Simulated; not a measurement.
# Magnetic state of Gd2MgIrO6 from several starts, part 3 of 3

Wanted: the moments of Gd2MgIrO6 and the energy of each order that was tried.

Plane-wave spin-polarised DFT; first run at PBEsol with U = 6 eV on Gd f and U = 2 eV on Ir d; each input names its own settings.

So far, largest site moment (μB): step 2 (order 1, typed as ferro ++++++) 6.85; step 3 (order 2, typed as antiferro +−+−−+) 6.86; step 4 (order 3, typed as antiferro +−+−+−) 6.86.

In doubt: couplings from runs with rigid moments are approximate, which bears on exchange couplings and what follows from them.

## (5) Start 4: antiferro q=(0,1/2,0) +−+−+−−+−++−

Level of this step: PBEsol with U = 6 eV on Gd f and U = 2 eV on Ir d; plane-wave spin-polarised DFT, collinear, default PAW files, self-consistent single point.

Wavevectors q are in fractions of the reciprocal vectors of the first cell as typed.

To compare like with like, the orbital state of the lowest run so far is carried over.

The cell is doubled to 40 atoms to hold this order.

File input.yaml:

```yaml
crystal:
  lattice:
    - [5.419812, 0.0, 0.0]
    - [0.0, 11.485036, 0.0]
    - [-5.396819, 0.0, 7.772886]
  atoms:
    - { symbol: Gd, position: [0.73219, 0.4658275, 0.251277], spin: 7.0 }
    - { symbol: Gd, position: [0.73219, 0.9658275, 0.251277], spin: -7.0 }
    - { symbol: Gd, position: [0.73219, 0.2841725, 0.751277], spin: 7.0 }
    - { symbol: Gd, position: [0.73219, 0.7841725, 0.751277], spin: -7.0 }
    - { symbol: Gd, position: [0.26781, 0.0341725, 0.748723], spin: 7.0 }
    - { symbol: Gd, position: [0.26781, 0.5341725, 0.748723], spin: -7.0 }
    - { symbol: Gd, position: [0.26781, 0.2158275, 0.248723], spin: -7.0 }
    - { symbol: Gd, position: [0.26781, 0.7158275, 0.248723], spin: 7.0 }
    - { symbol: Mg, position: [0.0, 0.0, 0.0] }
    - { symbol: Mg, position: [0.0, 0.5, 0.0] }
    - { symbol: Mg, position: [0.0, 0.25, 0.5] }
    - { symbol: Mg, position: [0.0, 0.75, 0.5] }
    - { symbol: Ir, position: [0.5, 0.25, 0.0], spin: -1.0 }
    - { symbol: Ir, position: [0.5, 0.75, 0.0], spin: 1.0 }
    - { symbol: Ir, position: [0.5, 0.0, 0.5], spin: 1.0 }
    - { symbol: Ir, position: [0.5, 0.5, 0.5], spin: -1.0 }
    - { symbol: O, position: [0.248018, 0.3475965, 0.055757] }
    - { symbol: O, position: [0.248018, 0.8475965, 0.055757] }
    - { symbol: O, position: [0.248018, 0.4024035, 0.555757] }
    - { symbol: O, position: [0.248018, 0.9024035, 0.555757] }
    - { symbol: O, position: [0.751982, 0.1524035, 0.944243] }
    - { symbol: O, position: [0.751982, 0.6524035, 0.944243] }
    - { symbol: O, position: [0.751982, 0.0975965, 0.444243] }
    - { symbol: O, position: [0.751982, 0.5975965, 0.444243] }
    - { symbol: O, position: [0.859239, 0.2697405, 0.24785] }
    - { symbol: O, position: [0.859239, 0.7697405, 0.24785] }
    - { symbol: O, position: [0.859239, 0.4802595, 0.74785] }
    - { symbol: O, position: [0.859239, 0.9802595, 0.74785] }
    - { symbol: O, position: [0.140761, 0.2302595, 0.75215] }
    - { symbol: O, position: [0.140761, 0.7302595, 0.75215] }
    - { symbol: O, position: [0.140761, 0.0197405, 0.25215] }
    - { symbol: O, position: [0.140761, 0.5197405, 0.25215] }
    - { symbol: O, position: [0.370675, 0.0997065, 0.05787] }
    - { symbol: O, position: [0.370675, 0.5997065, 0.05787] }
    - { symbol: O, position: [0.370675, 0.1502935, 0.55787] }
    - { symbol: O, position: [0.370675, 0.6502935, 0.55787] }
    - { symbol: O, position: [0.629325, 0.4002935, 0.94213] }
    - { symbol: O, position: [0.629325, 0.9002935, 0.94213] }
    - { symbol: O, position: [0.629325, 0.3497065, 0.44213] }
    - { symbol: O, position: [0.629325, 0.8497065, 0.44213] }
magnetization:
  spin_polarized: true
kpoints:
  mp_grid: { grid: [6, 3, 4] }
hamiltonian:
  xc: pbesol
  hubbard:
    occupation_matrices:
      a0_more:
        matrix:
          - [0.998, 0.0, 0.0, 0.0, 0.0, 0.0, 0.0]
          - [0.0, 0.998, 0.0, 0.0, 0.0, 0.0, 0.0]
          - [0.0, 0.0, 0.998, 0.0, 0.0, 0.0, 0.0]
          - [0.0, 0.0, 0.0, 0.998, 0.0, 0.0, 0.0]
          - [0.0, 0.0, 0.0, 0.0, 0.998, 0.0, 0.0]
          - [0.0, 0.0, 0.0, 0.0, 0.0, 0.998, 0.0]
          - [0.0, 0.0, 0.0, 0.0, 0.0, 0.0, 0.998]
      a0_less:
        matrix:
          - [0.0059, 0.0, 0.0003, 0.0013, 0.0008, 0.0001, 0.0]
          - [0.0, 0.0077, -0.0025, -0.0001, -0.0001, -0.0019, -0.0026]
          - [0.0003, -0.0025, 0.0091, 0.0004, 0.0001, -0.0014, 0.0003]
          - [0.0013, -0.0001, 0.0004, 0.0074, 0.0036, 0.0004, -0.0003]
          - [0.0008, -0.0001, 0.0001, 0.0036, 0.0108, 0.0, 0.0003]
          - [0.0001, -0.0019, -0.0014, 0.0004, 0.0, 0.0103, -0.0006]
          - [0.0, -0.0026, 0.0003, -0.0003, 0.0003, -0.0006, 0.0085]
      a1_more:
        matrix:
          - [0.998, 0.0, 0.0, 0.0, 0.0, 0.0, 0.0]
          - [0.0, 0.998, 0.0, 0.0, 0.0, 0.0, 0.0]
          - [0.0, 0.0, 0.998, 0.0, 0.0, 0.0, 0.0]
          - [0.0, 0.0, 0.0, 0.998, 0.0, 0.0, 0.0]
          - [0.0, 0.0, 0.0, 0.0, 0.998, 0.0, 0.0]
          - [0.0, 0.0, 0.0, 0.0, 0.0, 0.998, 0.0]
          - [0.0, 0.0, 0.0, 0.0, 0.0, 0.0, 0.998]
      a1_less:
        matrix:
          - [0.0059, 0.0, -0.0003, 0.0013, -0.0008, 0.0001, 0.0]
          - [0.0, 0.0077, 0.0025, -0.0001, 0.0001, -0.0019, 0.0026]
          - [-0.0003, 0.0025, 0.0091, -0.0004, 0.0001, 0.0014, 0.0003]
          - [0.0013, -0.0001, -0.0004, 0.0074, -0.0036, 0.0004, 0.0003]
          - [-0.0008, 0.0001, 0.0001, -0.0036, 0.0108, 0.0, 0.0003]
          - [0.0001, -0.0019, 0.0014, 0.0004, 0.0, 0.0103, 0.0006]
          - [0.0, 0.0026, 0.0003, 0.0003, 0.0003, 0.0006, 0.0085]
      a2_more:
        matrix:
          - [0.998, 0.0, 0.0, 0.0, 0.0, 0.0, 0.0]
          - [0.0, 0.998, 0.0, 0.0, 0.0, 0.0, 0.0]
          - [0.0, 0.0, 0.998, 0.0, 0.0, 0.0, 0.0]
          - [0.0, 0.0, 0.0, 0.998, 0.0, 0.0, 0.0]
          - [0.0, 0.0, 0.0, 0.0, 0.998, 0.0, 0.0]
          - [0.0, 0.0, 0.0, 0.0, 0.0, 0.998, 0.0]
          - [0.0, 0.0, 0.0, 0.0, 0.0, 0.0, 0.998]
      a2_less:
        matrix:
          - [0.0059, 0.0, 0.0003, 0.0013, 0.0008, 0.0001, 0.0]
          - [0.0, 0.0077, -0.0025, -0.0001, -0.0001, -0.0019, -0.0026]
          - [0.0003, -0.0025, 0.0091, 0.0004, 0.0001, -0.0014, 0.0003]
          - [0.0013, -0.0001, 0.0004, 0.0074, 0.0036, 0.0004, -0.0003]
          - [0.0008, -0.0001, 0.0001, 0.0036, 0.0108, 0.0, 0.0003]
          - [0.0001, -0.0019, -0.0014, 0.0004, 0.0, 0.0103, -0.0006]
          - [0.0, -0.0026, 0.0003, -0.0003, 0.0003, -0.0006, 0.0085]
      a3_more:
        matrix:
          - [0.998, 0.0, 0.0, 0.0, 0.0, 0.0, 0.0]
          - [0.0, 0.998, 0.0, 0.0, 0.0, 0.0, 0.0]
          - [0.0, 0.0, 0.998, 0.0, 0.0, 0.0, 0.0]
          - [0.0, 0.0, 0.0, 0.998, 0.0, 0.0, 0.0]
          - [0.0, 0.0, 0.0, 0.0, 0.998, 0.0, 0.0]
          - [0.0, 0.0, 0.0, 0.0, 0.0, 0.998, 0.0]
          - [0.0, 0.0, 0.0, 0.0, 0.0, 0.0, 0.998]
      a3_less:
        matrix:
          - [0.0059, 0.0, -0.0003, 0.0013, -0.0008, 0.0001, 0.0]
          - [0.0, 0.0077, 0.0025, -0.0001, 0.0001, -0.0019, 0.0026]
          - [-0.0003, 0.0025, 0.0091, -0.0004, 0.0001, 0.0014, 0.0003]
          - [0.0013, -0.0001, -0.0004, 0.0074, -0.0036, 0.0004, 0.0003]
          - [-0.0008, 0.0001, 0.0001, -0.0036, 0.0108, 0.0, 0.0003]
          - [0.0001, -0.0019, 0.0014, 0.0004, 0.0, 0.0103, 0.0006]
          - [0.0, 0.0026, 0.0003, 0.0003, 0.0003, 0.0006, 0.0085]
      a6_more:
        matrix:
          - [0.5964, 0.2248, 0.0661, -0.0272, -0.0274]
          - [0.2248, 0.8528, -0.0323, 0.0054, 0.0291]
          - [0.0661, -0.0323, 0.9262, 0.0626, -0.134]
          - [-0.0272, 0.0054, 0.0626, 0.8889, 0.1891]
          - [-0.0274, 0.0291, -0.134, 0.1891, 0.5885]
      a6_less:
        matrix:
          - [0.5566, 0.1982, -0.0458, -0.0619, -0.0077]
          - [0.1982, 0.8071, -0.1242, -0.0204, 0.0496]
          - [-0.0458, -0.1242, 0.5023, -0.067, -0.0603]
          - [-0.0619, -0.0204, -0.067, 0.8295, 0.2145]
          - [-0.0077, 0.0496, -0.0603, 0.2145, 0.563]
      a7_more:
        matrix:
          - [0.5964, 0.2248, -0.0661, -0.0272, 0.0274]
          - [0.2248, 0.8528, 0.0323, 0.0054, -0.0291]
          - [-0.0661, 0.0323, 0.9262, -0.0626, -0.134]
          - [-0.0272, 0.0054, -0.0626, 0.8889, -0.1891]
          - [0.0274, -0.0291, -0.134, -0.1891, 0.5885]
      a7_less:
        matrix:
          - [0.5566, 0.1982, 0.0458, -0.0619, 0.0077]
          - [0.1982, 0.8071, 0.1242, -0.0204, -0.0496]
          - [0.0458, 0.1242, 0.5023, 0.067, -0.0603]
          - [-0.0619, -0.0204, 0.067, 0.8295, -0.2145]
          - [0.0077, -0.0496, -0.0603, -0.2145, 0.563]
    sites:
      - { site: 0, l: f, u_eff: 6.0, starting_ns: [{ spin: up, occupation_matrix: a0_more }, { spin: down, occupation_matrix: a0_less }] }
      - { site: 1, l: f, u_eff: 6.0, starting_ns: [{ spin: up, occupation_matrix: a0_less }, { spin: down, occupation_matrix: a0_more }] }
      - { site: 2, l: f, u_eff: 6.0, starting_ns: [{ spin: up, occupation_matrix: a1_more }, { spin: down, occupation_matrix: a1_less }] }
      - { site: 3, l: f, u_eff: 6.0, starting_ns: [{ spin: up, occupation_matrix: a1_less }, { spin: down, occupation_matrix: a1_more }] }
      - { site: 4, l: f, u_eff: 6.0, starting_ns: [{ spin: up, occupation_matrix: a2_more }, { spin: down, occupation_matrix: a2_less }] }
      - { site: 5, l: f, u_eff: 6.0, starting_ns: [{ spin: up, occupation_matrix: a2_less }, { spin: down, occupation_matrix: a2_more }] }
      - { site: 6, l: f, u_eff: 6.0, starting_ns: [{ spin: up, occupation_matrix: a3_less }, { spin: down, occupation_matrix: a3_more }] }
      - { site: 7, l: f, u_eff: 6.0, starting_ns: [{ spin: up, occupation_matrix: a3_more }, { spin: down, occupation_matrix: a3_less }] }
      - { site: 12, l: d, u_eff: 2.0, starting_ns: [{ spin: up, occupation_matrix: a6_less }, { spin: down, occupation_matrix: a6_more }] }
      - { site: 13, l: d, u_eff: 2.0, starting_ns: [{ spin: up, occupation_matrix: a6_more }, { spin: down, occupation_matrix: a6_less }] }
      - { site: 14, l: d, u_eff: 2.0, starting_ns: [{ spin: up, occupation_matrix: a7_more }, { spin: down, occupation_matrix: a7_less }] }
      - { site: 15, l: d, u_eff: 2.0, starting_ns: [{ spin: up, occupation_matrix: a7_less }, { spin: down, occupation_matrix: a7_more }] }
    projectors: ortho-atomic
scf:
  occupations: { method: fermi_dirac, width: 0.02 }
  lower_state_search: "off"
checkpoint:
  write: ground.run
  compress: false
  write_wavefunctions: false
  write_every: 100000
```

Started as:

```bash
$ dft run input.yaml --threads 32 --pin off --max-ram 92160MiB --backend cuda --events-out ev --progress --plain --runs-dir out --max-vram 78GiB
```

Numbers of over 12 decimals in the logs are rounded to 6 here.

What it wrote:

```text
[...]
Crystal: 40 atoms, lattice volume = 483.837 Å³
Basis set: ecut = 420 eV, 9437 PW (Γ)
Bands: 274, of which v1, the nominal top of the filled ones, is band 198 counted from 1 (197 counted from 0)
Symmetry: 2 space group operations
[...]
k-points: 28 of 72 (time reversal used)
[...]
Free energy (F): -142161.141565 eV
[...]
Internal energy: -142161.141434 eV  (E = F + TS)
E sigma→0 (E₀):  -142161.141499 eV
Entropy (-TS):   -0.000131 eV (-0.003 meV/atom)
Fermi energy:    12.710599 eV
[...]
--- Specified on-site occupations, and those of the state reported ---
  electrons in the specified blocks: 84.8108 specified, 84.8460 found
[...]
and 16 further, of a largest change up to 0.0011
Occupation matrices written to <dir>
[key lines of the parts left out:]
SCF converged after 21 iterations
Magnetization: -0.0000 μB (198.0000 up, 198.0000 down)
```

It took 7.1 s on 1 × NVIDIA GB200 with 32 threads of Arm Neoverse V2, shared host; peak memory 2.7 GiB.

The run ends antiferromagnetic, with moments up to 6.86 μB, 0.378 meV an atom above the first run in free energy.

## (6) Order 5, typed as antiferro q=(0,1/2,0) +−+−+−−++−+−

To compare like with like, the orbital state of the lowest run so far is carried over.

The cell is doubled to 40 atoms to hold this order.

input.yaml, as its differences from that of step 5:

```diff
@@ -18,4 +18,4 @@
     - { symbol: Mg, position: [0.0, 0.75, 0.5] }
-    - { symbol: Ir, position: [0.5, 0.25, 0.0], spin: -1.0 }
-    - { symbol: Ir, position: [0.5, 0.75, 0.0], spin: 1.0 }
+    - { symbol: Ir, position: [0.5, 0.25, 0.0], spin: 1.0 }
+    - { symbol: Ir, position: [0.5, 0.75, 0.0], spin: -1.0 }
     - { symbol: Ir, position: [0.5, 0.0, 0.5], spin: 1.0 }
@@ -163,4 +163,4 @@
       - { site: 7, l: f, u_eff: 6.0, starting_ns: [{ spin: up, occupation_matrix: a3_more }, { spin: down, occupation_matrix: a3_less }] }
-      - { site: 12, l: d, u_eff: 2.0, starting_ns: [{ spin: up, occupation_matrix: a6_less }, { spin: down, occupation_matrix: a6_more }] }
-      - { site: 13, l: d, u_eff: 2.0, starting_ns: [{ spin: up, occupation_matrix: a6_more }, { spin: down, occupation_matrix: a6_less }] }
+      - { site: 12, l: d, u_eff: 2.0, starting_ns: [{ spin: up, occupation_matrix: a6_more }, { spin: down, occupation_matrix: a6_less }] }
+      - { site: 13, l: d, u_eff: 2.0, starting_ns: [{ spin: up, occupation_matrix: a6_less }, { spin: down, occupation_matrix: a6_more }] }
       - { site: 14, l: d, u_eff: 2.0, starting_ns: [{ spin: up, occupation_matrix: a7_more }, { spin: down, occupation_matrix: a7_less }] }
```

What it wrote:

```text
[...]
Crystal: 40 atoms, lattice volume = 483.837 Å³
Basis set: ecut = 420 eV, 9437 PW (Γ)
Bands: 274, of which v1, the nominal top of the filled ones, is band 198 counted from 1 (197 counted from 0)
Symmetry: 1 space group operations
[...]
k-points: 38 of 72 (time reversal used)
[...]
Free energy (F): -142161.114940 eV
[...]
Internal energy: -142161.114761 eV  (E = F + TS)
E sigma→0 (E₀):  -142161.114851 eV
Entropy (-TS):   -0.000180 eV (-0.004 meV/atom)
Fermi energy:    12.706873 eV
[...]
--- Specified on-site occupations, and those of the state reported ---
  electrons in the specified blocks: 84.8108 specified, 84.8425 found
[...]
and 16 further, of a largest change up to 0.0012
Occupation matrices written to <dir>
[key lines of the parts left out:]
SCF converged after 26 iterations
Magnetization: -0.0000 μB (198.0000 up, 198.0000 down)
```

Wall time 13 s (1 × NVIDIA GB200 with 32 threads); peak memory 3.1 GiB.

The run ends antiferromagnetic, with moments up to 6.86 μB, 1.04 meV an atom above the first run in free energy.

## (7) The states side by side

Lowest of the starts tried; no proof of the ground state; «order kept» is no where a typed moment turned over or fell under 0.15 μB. Ranking, by row:

| typed order | final state | order kept | energy over the lowest (meV an atom) | energy (meV a magnetic atom) | largest moment (μB) | net moment (μB a cell) | atoms |
| --- | --- | --- | --- | --- | --- | --- | --- |
| ferro ++++++ | ferrimagnetic | no | 0 | 0 | 6.854 | 26 | 20 |
| antiferro +-+--+ | antiferromagnetic | yes | 0.098 | 0.326 | 6.857 | 0 | 20 |
| antiferro q=(0,1/2,0) +-+-+--+-++- | antiferromagnetic | yes | 0.378 | 1.259 | 6.857 | 0 | 40 |
| antiferro q=(0,1/2,0) +-+-+--++-+- | antiferromagnetic | yes | 1.043 | 3.477 | 6.857 | 0 | 40 |
| antiferro +-+-+- | antiferromagnetic | yes | 1.241 | 4.137 | 6.858 | 0 | 20 |

## (8) Summary of results

| Property | Result |
| --- | --- |
| lowest state found | ferrimagnetic (typed ferro ++++++) |
| largest site moment in that state | 6.85 μB |
| net moment a cell in that state | 26 μB |
| next state | antiferromagnetic, 0.326 meV a magnetic atom higher |

**Reading.** Of the runs that finished, the ferrimagnetic state from the start «ferro ++++++» lies lowest, with moments up to 6.85 μB, 0.33 meV a magnetic atom below the next, an antiferromagnetic state. The two lowest states lie so close that the mesh, the functional or spin–orbit coupling could swap them. 1 of 5 starts lost or turned typed moments, so their energies belong to the state reached, not the one typed. The moments on Gd and Ir change by no more than 5 % between the orders, so they keep their size. A coupling run on the lowest state with moments reads a negative rotation (-3.4 meV a cell at q = (0.00, 0.00, 0.00) of its cell, a point of a coarse mesh), so another order, collinear or not, may lie lower; for orders in the ranking the self-consistent energies outweigh this reading.

To bear in mind: Only 5 distinct collinear end states were compared; further patterns, canted and longer-period orders are not in the ranking. The cell is a computed entry of a database, at its computed volume; whether it is the phase that this substance takes at low temperature was not checked, so the results belong to this structure alone. The self-consistent state leaves out spin–orbit coupling, though moments sit on 4d or 5d atoms. The 4f shell is half filled, so it carries no orbital moment to first order.

[Logs and program files are shortened in this print: banners, set-up blocks, solver, clock and traceback lines can be left out without a mark of their own.]

[Logs are printed without paths, hosts, clocks, repeated set-up lines and the standing remarks that a program may print on its own settings, such as how far it seeks lower states.]

[Hosts, paths, dates, database ids (printed as entryN), source tags and the programs' standing remarks are cut or masked in the printed files.]

[Where a cell is said to come from a database of computed structures, the database is the Materials Project.]
